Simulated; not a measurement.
# The (100) face of CsCl-type ZnCu (8-atom slab): surface electronic structure, part 4 of 4

Wanted: the bands by layer, the work function or ionisation potential, and valence spectra of the (100) face of CsCl-type ZnCu (8-atom slab).

DFT, PBE, plane-wave PAW, default files, scalar-relativistic (the session's first sound run).

So far, work function, upper face (eV): step 3 (relaxation, PBE) 4.38; step 4 (layer-resolved bands, DOS and potential, PBE) 4.34; step 5 (with spin–orbit coupling, PBE spin-orbit) 4.34; step 6 (density and potential on the grid, PBE) 4.34.

### 7. Spin texture

This step: DFT, PBE, plane-wave PAW, default files, with spin-orbit coupling.

With spinors each state has a spin direction, which spin-resolved photoemission measures; a small grid round the zone centre shows its winding.

input.yaml reads:

```yaml
crystal:
  lattice:
    - [2.945, 0.0, 0.0]
    - [0.0, 2.945, 0.0]
    - [0.0, 0.0, 26.3075]
  atoms:
    - { symbol: Cu, position: [1.0, 1.0, 0.6997825874] }
    - { symbol: Zn, position: [0.5, 0.5, 0.6474560027] }
    - { symbol: Cu, position: [1.0, 1.0, 0.5879651593] }
    - { symbol: Zn, position: [0.5, 0.5, 0.5311991647] }
    - { symbol: Cu, position: [1.0, 1.0, 0.4743592224] }
    - { symbol: Zn, position: [0.5, 0.5, 0.416041053] }
    - { symbol: Cu, position: [1.0, 1.0, 0.360068422] }
    - { symbol: Zn, position: [0.5, 0.5, 0.30409579] }
kpoints:
  mp_grid: { grid: [12, 12, 1] }
  band_path:
    path:
      - [-0.0703067, -0.0703067, 0.0]
      - [-0.05273, -0.0703067, 0.0]
      - [-0.0351533, -0.0703067, 0.0]
      - [-0.0175767, -0.0703067, 0.0]
      - [0.0, -0.0703067, 0.0]
      - [0.0175767, -0.0703067, 0.0]
      # [... 73 more points ...]
      - [0.05273, 0.0703067, 0.0]
      - [0.0703067, 0.0703067, 0.0]
    npoints: 1
scf:
  occupations: { method: fermi_dirac, width: 0.05 }
  n_extra_bands: 16
hamiltonian:
  xc: pbe
  pseudopotentials: { kind: paw_fr }
output:
  forces: true
  write_potential: true
  volumetric_format: []
  fatbands: true
efield:
  axis: 3
  dipole_correction: true
magnetization:
  noncollinear: true
  spin_orbit: true
```

Started as:

```
$ dft run input.yaml --threads 4 --pin off --max-ram 14336MiB --backend cpu --events-out ev --progress --plain --runs-dir out
```

Numbers of over 12 decimals in the logs are rounded to 6 here.

Log:

```text
[...]
Crystal: 8 atoms, lattice volume = 228.166 Å³
Basis set: ecut = 420 eV, 4355 PW (Γ), exchange–correlation on 40×40×360 points (8 copies of the dense FFT grid, shifted against one another)
Bands: 140, of which v1, the nominal top of the filled ones, is band 124 counted from 1 (123 counted from 0)
Symmetry: 8 space group operations + 8 with time reversal
[...]
k-points: 28 of 144
Projection manifold: j_resolved (fully-relativistic pseudo-atomic orbitals)
[...]
SCF iter   1: F=—  HF=-39781.831645 eV  |F-HF|=—  |Δ(HF+E_count)|=         —  Δρ=1.27e-1  dr2=2.57e1  dr2_m=0.00e0 (ungated)  ethr=3.10e-3  |M|=0.00e0 ∫|m|=0.00e0 μB  |m|>n=0.0e0 m-floor=0.0e0 τ_xc=0.0e0  β_m=1.00  p=0.000 e·Å  D=5.09e-6 V/Å  ΔV_dip=-0.00 eV  dr2_dipole=4.60e-1  V_vac-E_F(+/−)=4.12/4.12 eV  ⟨swp⟩=12.3  Hψ=26814  notcnv=0  defer=46
[...]
SCF iter  14: F=-39777.807712 eV  HF=-39777.807712 eV  |F-HF|=1.01e-7  |Δ(HF+E_count)|=   2.60e-7  Δρ=2.89e-6  dr2=1.28e-8  dr2_m=0.00e0 (ungated)  ethr=8.06e-11  |M|=0.00e0 ∫|m|=0.00e0 μB  |m|>n=0.0e0 m-floor=0.0e0 τ_xc=0.0e0  p=-0.022 e·Å  D=-1.74e-2 V/Å  ΔV_dip=0.46 eV  dr2_dipole=9.72e-10  V_vac-E_F(+/−)=4.34/3.88 eV  ⟨swp⟩=17.2  Hψ=34183  notcnv=0
SCF 1 converged in 14 iterations: F = -39777.807712 eV  dr2 = 1.28e-8
[...]
SCF converged after 14 iterations
Magnetization: |M| = 0.0000 μB,  M = (+0.0000, +0.0000, +0.0000) μB
Absolute magnetization: 0.0000 μB (∫|m|)
  site 0: m = (+0.0000, +0.0000, +0.0000) μB, |m| = 0.0000 μB  (R = 1.03 Å)
  site 1: m = (+0.0000, +0.0000, +0.0000) μB, |m| = 0.0000 μB  (R = 1.03 Å)
  site 2: m = (+0.0000, +0.0000, +0.0000) μB, |m| = 0.0000 μB  (R = 1.06 Å)
  site 3: m = (+0.0000, +0.0000, +0.0000) μB, |m| = 0.0000 μB  (R = 1.06 Å)
  site 4: m = (+0.0000, +0.0000, +0.0000) μB, |m| = 0.0000 μB  (R = 1.06 Å)
  site 5: m = (+0.0000, +0.0000, +0.0000) μB, |m| = 0.0000 μB  (R = 1.05 Å)
  site 6: m = (+0.0000, +0.0000, +0.0000) μB, |m| = 0.0000 μB  (R = 1.05 Å)
  site 7: m = (+0.0000, +0.0000, +0.0000) μB, |m| = 0.0000 μB  (R = 1.05 Å)
Free energy (F): -39777.807712 eV
[...]
Internal energy: -39777.786301 eV  (E = F + TS)
E sigma→0 (E₀):  -39777.797007 eV
Entropy (-TS):   -0.021411 eV (-2.676 meV/atom)
Fermi energy:    4.266249 eV
Dipole field:    D = -0.017437 V/Å  (p = -0.021986 e·Å, saw-weighted, corrected)
Work function:   Φ+ = 4.3392 eV   Φ− = 3.8805 eV
[...]
--- Forces (eV/Å), atoms counted from 1 ---
  atom   1  Cu     0.00000000     0.00000000     0.01212476
  atom   2  Zn    -0.00000000     0.00000000    -0.01177418
  atom   3  Cu    -0.00000000     0.00000000    -0.03379186
  atom   4  Zn    -0.00000000    -0.00000000    -0.05400089
  atom   5  Cu     0.00000000     0.00000000     0.00610718
  atom   6  Zn     0.00000000     0.00000000     0.29176420
  atom   7  Cu    -0.00000000     0.00000000    -0.28780988
  atom   8  Zn     0.00000000    -0.00000000     0.07738624
  max |Σ_I F_I| component: 5.58e-6 eV/Å
--- Band table (eV; the first three rows and the last of 28) ---
  k-point 0: bands = [... 120 lower, 2.3553, 2.3553, 2.9807, 2.9807, 4.6105, 4.6105, 6.3890, 6.3890, ... 12 higher]
  k-point 1: bands = [... 120 lower, 2.3651, 2.3890, 3.0798, 3.0857, 4.7451, 4.7476, 6.5278, 6.5304, ... 12 higher]
  k-point 2: bands = [... 120 lower, 2.4253, 2.4611, 3.3768, 3.3843, 5.1237, 5.1277, 6.9065, 6.9112, ... 12 higher]
  k-point 27: bands = [... 120 lower, 5.6450, 5.6450, 5.6535, 5.6535, 6.1203, 6.1203, 6.3888, 6.3888, ... 12 higher]
```

The job ended after 9.1 min (4 threads of Arm Neoverse V2, shared host; peak memory 3.5 GiB; 36 min of CPU time).

This step gave:

| Property | Result |
| --- | --- |
| free energy | -39777.8077 eV |
| energy at zero smearing | -39777.7970 eV |
| smearing term TS | 0.02141 eV |
| work function, upper face | 4.339 eV |

Band 125 along the map's middle row and column:

```csv
kx (1/Å),ky (1/Å),E (eV),<σx>,<σy>,<σz>
0.00,-0.15,0.44,-1.00,0.00,0.00
0.00,-0.11,0.40,-1.00,0.00,0.00
0.00,-0.07,0.37,-1.00,0.00,0.00
0.00,-0.04,0.35,-1.00,0.00,0.00
-0.15,0.00,0.44,0.00,1.00,0.00
-0.11,0.00,0.40,0.00,1.00,0.00
-0.07,0.00,0.37,0.00,1.00,0.00
-0.04,0.00,0.35,0.00,1.00,0.00
0.00,0.00,0.34,0.26,-0.52,0.81
0.04,0.00,0.35,0.00,-1.00,0.00
0.07,0.00,0.37,0.00,-1.00,0.00
0.11,0.00,0.40,0.00,-1.00,0.00
0.15,0.00,0.44,0.00,-1.00,0.00
0.00,0.04,0.35,1.00,0.00,0.00
0.00,0.07,0.37,1.00,0.00,0.00
0.00,0.11,0.40,1.00,0.00,0.00
0.00,0.15,0.44,1.00,0.00,0.00
```

Over the map, band 125 has a mean tangential spin of -1.00, a mean radial spin of +0.00 and a mean |σz| of 0.01, a Rashba-like winding. Bands are counted by energy, so a crossing mixes characters, and in degenerate pairs only the sum is defined.

### 8. Another try

In this try the input is made faulty on purpose, to show what that does.

This step: DFT, PBE, plane-wave PAW, default files, scalar-relativistic; changed: crystal.atoms[0].spin = 2.0, scf.max_iter = 100.

input.yaml reads:

```yaml
crystal:
  lattice:
    - [2.945, 0.0, 0.0]
    - [0.0, 2.945, 0.0]
    - [0.0, 0.0, 26.3075]
  atoms:
    - { symbol: Cu, position: [1.0, 1.0, 0.6997825874], spin: 2.0 }
    - { symbol: Zn, position: [0.5, 0.5, 0.6474560027] }
    - { symbol: Cu, position: [1.0, 1.0, 0.5879651593] }
    - { symbol: Zn, position: [0.5, 0.5, 0.5311991647] }
    - { symbol: Cu, position: [1.0, 1.0, 0.4743592224] }
    - { symbol: Zn, position: [0.5, 0.5, 0.416041053] }
    - { symbol: Cu, position: [1.0, 1.0, 0.360068422] }
    - { symbol: Zn, position: [0.5, 0.5, 0.30409579] }
kpoints:
  mp_grid: { grid: [12, 12, 1] }
scf:
  occupations: { method: fermi_dirac, width: 0.05 }
  n_extra_bands: 8
  max_iter: 100
hamiltonian:
  xc: pbe
  pseudopotentials: { kind: paw }
output:
  forces: true
  write_potential: true
  volumetric_format: []
  dos:
    projected: true
    de: 0.05
    e_range: [-30, 12]
    method: { smearing: { sigma: 0.15, scheme: gaussian } }
efield:
  axis: 3
  dipole_correction: true
```

Log:

```text
Error: inconsistent input (magnetization.spin_polarized): false but per-atom `spin:`, `per_species`, `initial_magnetization`, `magnetic_field`, or `spin_locking` is set
```

Wall time 0.02 s (4 threads); peak memory 0.031 GiB.

The run ended with an error.

The program's message: “Error: inconsistent input (magnetization.spin_polarized): false but per-atom `spin:`, `per_species`, `initial_magnetization`, `magnetic_field`, or `spin_locking` is set”

The change that led to it: crystal.atoms[0].spin = 2.0.

### 9. What came out

```
work function                                                                 : 4.34 eV (other face 3.88 eV)
Zn 3d centre of the filled part above −10 eV, from the plotted curve, middle  : -7.22 eV
Cu 3d centre of the filled part above −10 eV, from the plotted curve, layer 1 : -2.55 eV
Cu 3d centre of the filled part above −10 eV, from the plotted curve, layer 3 : -3.23 eV
Cu 3d centre of the filled part above −10 eV, from the plotted curve, middle  : -3.22 eV
```

**Reading.** The Fermi level of the (100) face of CsCl-type ZnCu (8-atom slab) lies 4.34 eV (other face 3.88 eV) below the vacuum. Only the strongest levels a point were stored, too few to count surface states. At 21.2 eV the valence spectrum has its highest listed peaks within 10.8 eV at 2.9 eV (Cu 3d) and 7.3 eV (Zn 3d). At 1486.7 eV the valence spectrum has its highest listed peaks within 11.4 eV at 2.9 eV (Cu 3d) and 7.3 eV (Zn 3d). The shell named is the one with most of the intensity, cross sections included, not always the one with most states there. In the main run, from 1486.7 eV towards hard X-rays the Zn 4s share grows by 30 points, as its cross section falls more slowly with photon energy than those of the shells it gains on. With spin-orbit coupling on, the work function stays within 0.02 eV. Semilocal functionals put filled localised shells such as Zn 3d too near the top of the filled states. Small or evenly spaced maxima in the DOS and spectra can be ripples of the k-mesh or the slab's few quantum-well levels. The slab's own atoms span 10.4 Å, so bulk bands appear as a few quantum-well levels, and states of the two faces can mix.

[Logs are printed without paths, hosts, clocks, repeated set-up lines and the standing remarks that a program may print on its own settings, such as how far it seeks lower states.]

[Hosts, paths, dates, database ids (printed as entryN), source tags and the programs' standing remarks are cut or masked in the printed files.]

[Maps of the electrostatic potential energy from the program leave out the sawtooth potential of an applied field or a dipole correction, so their vacuum need not be flat; work functions include it.]
